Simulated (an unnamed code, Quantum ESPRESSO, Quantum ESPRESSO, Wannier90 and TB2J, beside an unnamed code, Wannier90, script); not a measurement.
**TB2J couplings of MnPd against the force theorem without a model**

How far can couplings from a Wannier model of MnPd be trusted?

Method: PBE, plane waves, collinear spins, in Quantum ESPRESSO, Wannier90 and TB2J, beside the unnamed code.

In doubt: a PseudoDojo file used here is known to give poor structures and forces, which bears on pressures, cells, forces and phonons.

**1. Set-up**

Symmetry: Pm-3m, No. 221, cubic system. The conventional cell has a = 3.110 Å, b = 3.110 Å, c = 3.110 Å, α = 90.00°, β = 90.00°, γ = 90.00°. Nearest to Mn lie 8 Pd at 2.69 Å. Pd has 8 Mn at 2.69 Å nearest. Farther neighbours are not listed.

The cell is taken from the Materials Project. The cell comes from a database of computed structures and need not be a phase that has been made.

**2. Self-consistent run**

Isotropic couplings come from the two spin channels of a collinear state, so this run has no spin–orbit coupling. It also sets the energy scale for the windows.

Starting order: parallel moments.

scf.in reads:

```
&control
  calculation = 'scf', prefix = 'w', outdir = './tmp', pseudo_dir = './pseudo'
/
&system
  ibrav = 0, nat = 2, ntyp = 2
  ecutwfc = 82
  occupations = 'smearing', smearing = 'fd', degauss = 0.003675
  nbnd = 29
  nspin = 2
  starting_magnetization(1) = 0.350
/
&electrons
  conv_thr = 1e-09, mixing_beta = 0.2, mixing_mode = 'plain', electron_maxstep = 100
/
CELL_PARAMETERS angstrom
 3.11012508 0.00000000 0.00000000
 0.00000000 3.11012508 0.00000000
 0.00000000 0.00000000 3.11012508
ATOMIC_SPECIES
 Mn 1.0 Mn.upf
 Pd 1.0 Pd.upf
ATOMIC_POSITIONS crystal
 Mn 0.00000000 0.00000000 0.00000000
 Pd 0.50000000 0.50000000 0.50000000
K_POINTS automatic
 5 5 5 0 0 0
```

On the command line:

```
> OMP_NUM_THREADS=1 mpirun -n 2 pw.x -nk 2 -in scf.in > scf.out
```

The log of the run:

```text
[excerpt: banner, timings and solver notes left out]
Program PWSCF v.7.5 starts
     bravais-lattice index     =            0
     lattice parameter (alat)  =       5.8773  a.u.
     unit-cell volume          =     203.0160 (a.u.)^3
     number of atoms/cell      =            2
     number of atomic types    =            2
     number of electrons       =        33.00
     number of Kohn-Sham states=           29
     kinetic-energy cutoff     =      82.0000  Ry
     charge density cutoff     =     328.0000  Ry
     scf convergence threshold =      1.0E-09
     mixing beta               =       0.2000
     number of iterations used =            8  plain     mixing
     Exchange-correlation= PBE
                           (   1   4   3   4   0   0   0)
     celldm(1)=   5.877285  celldm(2)=   0.000000  celldm(3)=   0.000000
     celldm(4)=   0.000000  celldm(5)=   0.000000  celldm(6)=   0.000000
     crystal axes: (cart. coord. in units of alat)
               a(1) = (   1.000000   0.000000   0.000000 )
               a(2) = (   0.000000   1.000000   0.000000 )
               a(3) = (   0.000000   0.000000   1.000000 )
     reciprocal axes: (cart. coord. in units 2 pi/alat)
               b(1) = (  1.000000  0.000000  0.000000 )
               b(2) = (  0.000000  1.000000  0.000000 )
               b(3) = (  0.000000  0.000000  1.000000 )
     PseudoPot. # 1 for Mn read from file:
     ./pseudo/Mn.upf
     Pseudo is Norm-conserving + core correction, Zval = 15.0
     Generated using ONCVPSP code by D. R. Hamann
     PseudoPot. # 2 for Pd read from file:
     ./pseudo/Pd.upf
     Pseudo is Norm-conserving + core correction, Zval = 18.0
     Generated using ONCVPSP code by D. R. Hamann
     atomic species   valence    mass     pseudopotential
     Mn               15.00     1.00000     Mn( 1.00)
     Pd               18.00     1.00000     Pd( 1.00)
     Starting magnetic structure
     atomic species   magnetization
     Mn              0.350
     Pd              0.000
     48 Sym. Ops., with inversion, found
   Cartesian axes
     site n.     atom                  positions (alat units)
         1        Mn     tau(   1) = (   0.0000000   0.0000000   0.0000000  )
         2        Pd     tau(   2) = (   0.5000000   0.5000000   0.5000000  )
     number of k points=    10  Fermi-Dirac smearing, width (Ry)=  0.0037
[... cut ...]
          k = 0.2000 0.2000 0.2000 (  2560 PWs)   bands (ev):
   -67.2252 -59.7909 -32.9573 -32.9573 -32.9557 -28.4292 -28.4257 -28.4257
    11.6707  13.5417  13.5417  14.3532  14.3532  14.6225  18.5512  18.5512
    18.7744  19.1825  19.1825  24.6697  24.6697  25.5585  33.1191  33.1191
    35.2211  35.9529  35.9529  38.6029  39.0768
          k = 0.2000 0.2000 0.4000 (  2539 PWs)   bands (ev):
   -67.2233 -59.7894 -32.9891 -32.9548 -32.9528 -28.4494 -28.4266 -28.4240
    12.7582  13.5703  13.7516  13.9949  14.3208  15.3421  17.7621  18.3402
    18.6377  19.5090  19.6132  21.3812  27.0533  27.2316  29.9993  30.0649
    34.8171  36.4113  37.0520  38.7215  40.2933
          k = 0.2000 0.4000 0.4000 (  2539 PWs)   bands (ev):
   -67.2215 -59.7878 -32.9872 -32.9868 -32.9502 -28.4467 -28.4457 -28.4245
    12.6510  13.6109  13.7239  13.7853  15.3319  15.9859  17.7493  17.8549
    19.1685  19.7834  20.5277  21.8036  24.5971  26.4019  28.4671  30.8155
    31.4311  33.5267  39.6455  40.4844  42.3654
          k = 0.4000 0.4000 0.4000 (  2515 PWs)   bands (ev):
   -67.2197 -59.7863 -32.9829 -32.9817 -32.9817 -28.4477 -28.4477 -28.4462
    13.0102  13.2412  13.2412  15.3405  15.3405  16.0263  17.3544  17.3544
    19.8203  19.8203  22.2833  24.4997  24.4997  25.3496  27.2112  27.6835
    27.6835  30.2429  43.5641  43.5641  44.0798
     the Fermi energy is    17.6344 ev
!    total energy              =    -488.85280840 Ry
     estimated scf accuracy    <          1.2E-10 Ry
     smearing contrib. (-TS)   =      -0.00107018 Ry
     internal energy E=F+TS    =    -488.85173822 Ry
     The total energy is F=E-TS. E is the sum of the following terms:
     one-electron contribution =    -180.31982783 Ry
     hartree contribution      =     109.26382202 Ry
     xc contribution           =     -79.08119490 Ry
     ewald contribution        =    -338.71453751 Ry
     total magnetization       =     4.49 Bohr mag/cell
     absolute magnetization    =     4.56 Bohr mag/cell
     convergence has been achieved in  15 iterations
     XML data file, charge density, pseudopotentials, collected wavefunctions
     Called by init_run:
     Called by electrons:
     Called by c_bands:
     Called by *egterg:
     Called by h_psi:
                                        0.00s GPU  (     432 calls)
     General routines
     Parallel routines
=------------------------------------------------------------------------------=
   JOB DONE.
=------------------------------------------------------------------------------=
=------------------------------------------------------------------------------=
   JOB DONE.
=------------------------------------------------------------------------------=
```

Elapsed: 12 s, on 2 MPI ranks of Arm Neoverse V2, shared host; 25 s of CPU time.

This step gave:

- Fermi energy: 17.63 eV
- magnetization: 4.49 μB
- absolute magnetization: 4.56 μB

Spin moment in the sphere by atom:

```
atom  spin moment in the sphere (μB)
 Mn1                            3.96
 Pd2                            0.39
```

The run ends ferromagnetic, in the typed pattern.

**3. Non-self-consistent run**

This interface needs every point of a uniform mesh, without symmetry, and many empty states for the outer window.

nscf.in reads:

```
&control
  calculation = 'nscf', prefix = 'w', outdir = './tmp', pseudo_dir = './pseudo', verbosity = 'low'
/
&system
  ibrav = 0, nat = 2, ntyp = 2
  ecutwfc = 82
  occupations = 'smearing', smearing = 'fd', degauss = 0.003675
  nbnd = 46
  nspin = 2
  starting_magnetization(1) = 0.350
  nosym = .true., noinv = .true.
/
&electrons
  conv_thr = 1e-09, mixing_beta = 0.2, mixing_mode = 'plain', electron_maxstep = 100, diago_full_acc = .true.
/
CELL_PARAMETERS angstrom
 3.11012508 0.00000000 0.00000000
 0.00000000 3.11012508 0.00000000
 0.00000000 0.00000000 3.11012508
ATOMIC_SPECIES
 Mn 1.0 Mn.upf
 Pd 1.0 Pd.upf
ATOMIC_POSITIONS crystal
 Mn 0.00000000 0.00000000 0.00000000
 Pd 0.50000000 0.50000000 0.50000000
K_POINTS crystal
125
 0.0000000000 0.0000000000 0.0000000000 0.00800000
 0.0000000000 0.0000000000 0.2000000000 0.00800000
 0.0000000000 0.0000000000 0.4000000000 0.00800000
 ... (the rest of the uniform mesh)
```

On the command line:

```
> OMP_NUM_THREADS=1 mpirun -n 2 pw.x -nk 2 -in nscf.in > nscf.out
```

The log of the run:

```text
[excerpt: banner, timings and solver notes left out]
[banner, memory and clock lines left out]
     bravais-lattice index     =            0
     lattice parameter (alat)  =       5.8773  a.u.
     unit-cell volume          =     203.0160 (a.u.)^3
     number of atoms/cell      =            2
     number of atomic types    =            2
     number of electrons       =        33.00
     number of Kohn-Sham states=           46
     kinetic-energy cutoff     =      82.0000  Ry
     charge density cutoff     =     328.0000  Ry
[...]
new r_m :   0.3572 (alat units)  2.0996 (a.u.) for type    2
     The potential is recalculated from file :
     ./tmp/w.save/charge-density
     Starting wfcs are   19 randomized atomic wfcs +   27 random wfcs
     Band Structure Calculation
     End of band structure calculation
     Number of k-points >= 100: set verbosity='high' to print the bands.
     the Fermi energy is    17.6344 ev
     (compare with:    17.6344 eV, computed in scf)
     XML data file, pseudopotentials, collected wavefunctions
                                        0.00s GPU  (    4310 calls)
                                        0.00s GPU  (    4310 calls)
```

Run time: 2 min. Hardware: 2 MPI ranks.

**4. The interface to Wannier90, spin up**

Overlaps and projections are written for Wannier90; the same call with spin_component = 'down' serves the other channel.

pw2wan.in reads:

```
&inputpp
  outdir = './tmp', prefix = 'w', seedname = 'w_up'
  write_mmn = .true., write_amn = .true., spin_component = 'up'
/
```

On the command line:

```
> OMP_NUM_THREADS=1 mpirun -n 2 pw2wannier90.x -in pw2wan.in > pw2wannier90_up.out
```

The log of the run:

```text
[excerpt: banner, timings and solver notes left out]
[banner, memory and clock lines left out]
     Reading nscf_save data
     ./tmp/w.save/
     IMPORTANT: XC functional enforced from input :
     Exchange-correlation= PBE
                           (   1   4   3   4   0   0   0)
     Any further DFT definition will be discarded
     Please, verify this is what you really want
     Reading collected, re-writing distributed wavefunctions
      Spin CASE ( up )
  Wannier mode is: standalone
  -----------------
  *** Reading nnkp
  -----------------
[...]
[... cut ...]
    0.500000    0.500000    0.500000  2  4  1    1.000000
    0.500000    0.500000    0.500000  2  5  1    1.000000
  Reading data about k-point neighbours
  All neighbours are found
  Opening pp-files
  *** Compute  A projections
  Number of local k points =      250
  AMN calculated
  ---------------
  *** Compute  M
  ---------------
  Number of local k points =      250
  MMN calculated
  *** Orbital terms are not computed
  *** SHC terms are not computed
  ----------------
  *** Write bands
  ----------------
  *** Plot info is not printed
  *** Parity info is not printed
  ------------
  *** Stop pp
  ------------
     Internal routines:
     Internal routines:
```

It took 30 s on 2 MPI ranks; 59 s of CPU time.

**5. Wannier90, spin up**

The subspace is chosen for smoothness across the zone with the frozen states kept; with no localisation steps the functions are the projections of the trial orbitals on that subspace.

w_up.win reads:

```
num_wann = 18
num_bands = 38
exclude_bands = 1-8
dis_win_max = 60.9
dis_froz_max = 20.63
dis_num_iter = 100
dis_conv_tol = 1e-7
dis_mix_ratio = 0.8
num_iter = 0
conv_tol = 1e-6
conv_window = 4
num_print_cycles = 50
guiding_centres = true
write_hr = true
write_xyz = true
begin projections
f=0.000000,0.000000,0.000000:s;p;d
f=0.500000,0.500000,0.500000:s;p;d
end projections
begin unit_cell_cart
ang
 3.11012508 0.00000000 0.00000000
 0.00000000 3.11012508 0.00000000
 0.00000000 0.00000000 3.11012508
end unit_cell_cart
begin atoms_frac
Mn 0.00000000 0.00000000 0.00000000
Pd 0.50000000 0.50000000 0.50000000
end atoms_frac
mp_grid = 5 5 5
begin kpoints
 0.0000000000 0.0000000000 0.0000000000
 0.0000000000 0.0000000000 0.2000000000
 0.0000000000 0.0000000000 0.4000000000
 ... (the rest of the uniform mesh)
end kpoints
```

On the command line:

```
> OMP_NUM_THREADS=1 mpirun -n 2 wannier90.x w_up > wannier90_up.out
```

The log of the run:

```text
[excerpt: banners, tables of k-points and intermediate centres left out]
                                    SYSTEM
                                    ------
                              Lattice Vectors (Ang)
                    a_1     3.110125   0.000000   0.000000
                    a_2     0.000000   3.110125   0.000000
                    a_3     0.000000   0.000000   3.110125
                   Unit Cell Volume:      30.08386  (Ang^3)
                        Reciprocal-Space Vectors (Ang^-1)
                    b_1     2.020236   0.000000   0.000000
[...]
 All done: wannier90 exiting
```

Read from the output:

```yaml
gauge_invariant_spread: 11.94 Å²
diagonal_spread: 0 Å²
off_diagonal_spread: 9.056 Å²
total_spread: 21.00 Å²
```

Interpolated by postw90 (geninterp) along a path through the zone, the model misses the run's bands near the Fermi energy by 18 meV r.m.s. (68 meV at most).

**6. Wannier90, spin down**

w_dn.win is the same file as w_up.win; the overlaps are those of the other spin channel.

On the command line:

```
> OMP_NUM_THREADS=1 mpirun -n 2 wannier90.x w_dn > wannier90_dn.out
```

The log of the run:

```text
[excerpt: banners, tables of k-points and intermediate centres left out]
                                    SYSTEM
                                    ------
                              Lattice Vectors (Ang)
                    a_1     3.110125   0.000000   0.000000
                    a_2     0.000000   3.110125   0.000000
                    a_3     0.000000   0.000000   3.110125
                   Unit Cell Volume:      30.08386  (Ang^3)
                        Reciprocal-Space Vectors (Ang^-1)
                    b_1     2.020236   0.000000   0.000000
[...]
 All done: wannier90 exiting
```

Read from the output:

- gauge-invariant spread: 12.30 Å²
- diagonal spread: 0 Å²
- off-diagonal spread: 9.409 Å²
- total spread: 21.71 Å²

Interpolated by postw90 (geninterp) along a path through the zone, the model misses the run's bands near the Fermi energy by 11 meV r.m.s. (60 meV at most).

[end of part 1 of 2]

[Logs and program files are shortened in this print: banners, set-up blocks, solver, clock and traceback lines can be left out without a mark of their own.]

[Logs are printed without paths, hosts, clocks, repeated set-up lines and the standing remarks that a program may print on its own settings, such as how far it seeks lower states.]

[Hosts, paths, dates, database ids (printed as entryN), source tags and the programs' standing remarks are cut or masked in the printed files.]

[Where a cell is said to come from a database of computed structures, the database is the Materials Project.]

[Lattice constants of own cells that a recipe calls measured were typed without a cited source.]
